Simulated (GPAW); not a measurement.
### NaHO (R3m): one start, several treatments of the self-energy

It takes space group R3m (No. 160, trigonal). The conventional cell has a = 3.811 Å, b = 3.811 Å, c = 7.622 Å, α = 90.00°, β = 90.00°, γ = 120.00°. Nearest to Na lie 3 H at 2.26 Å and 6 O at 2.44 to 2.65 Å. H has 1 O at 0.97 Å and 3 Na at 2.26 Å nearest. Nearest to O lie 1 H at 0.97 Å and 6 Na at 2.44 to 2.65 Å. Farther neighbours and most contacts between anions are not listed.

```xyz
3
Lattice="1.9057 1.1002 2.5405 -1.9057 1.1002 2.5405 0.0000 -2.2005 2.5405" Properties=species:S:1:pos:R:3 pbc="T T T"
Na    0.0000    0.0000    0.1069
H     0.0000    0.0000    4.6743
O     0.0000    0.0000    3.7031
```

- method: DFT, LDA, plane waves, PAW (and 3 further levels or steps)
- program: GPAW 26.7.0
- settings of one run: cutoff 600 eV, GPAW PAW setups 1.2.1 data release, 4×4×4 k-mesh, nbands 215
- cost: 6 runs, 2.2 min in all on 4 MPI ranks of Arm Neoverse V1, shared host (the runs of this entry)
- notes: The cell and positions are those that the Materials Project relaxed with its own functionals (PBE, PBE+U or r2SCAN), kept fixed. Bands and cutoff are finite, so the gap is not at the basis limit. The miss can reach some tenths of an eV and take either sign; the mesh is an error of its own. The 4×4×4 mesh is coarse for this cell, which bears on the long-range parts of exchange and screening.
- G0W0, Godby-Needs plasmon pole: 5.922 eV
- one-shot HSE06: 5.162 eV
- G0W0, extrapolated in the cutoff: 6.244 eV
- one-shot PBE0: 5.928 eV
- G0W0, full frequency, Hilbert transform: 5.913 eV
- known limits: not at the basis limit; coarse k mesh

One-shot HSE06: −0.761 eV against G0W0, Godby-Needs plasmon pole. G0W0, extrapolated in the cutoff: +0.322 eV against G0W0, Godby-Needs plasmon pole, at other bands or cutoff, so not like for like.

[Paths, hosts, dates, memory and timing lines, banners, echoed tables and standing remarks are left out of the program output.]

[Logs are printed without paths, hosts, clocks, repeated set-up lines and the standing remarks that a program may print on its own settings, such as how far it seeks lower states.]

[Runs of the session that timed out or met a known fault of the program may be left out.]

[Hosts, paths, dates, database ids (printed as entryN), source tags and the programs' standing remarks are cut or masked in the printed files.]
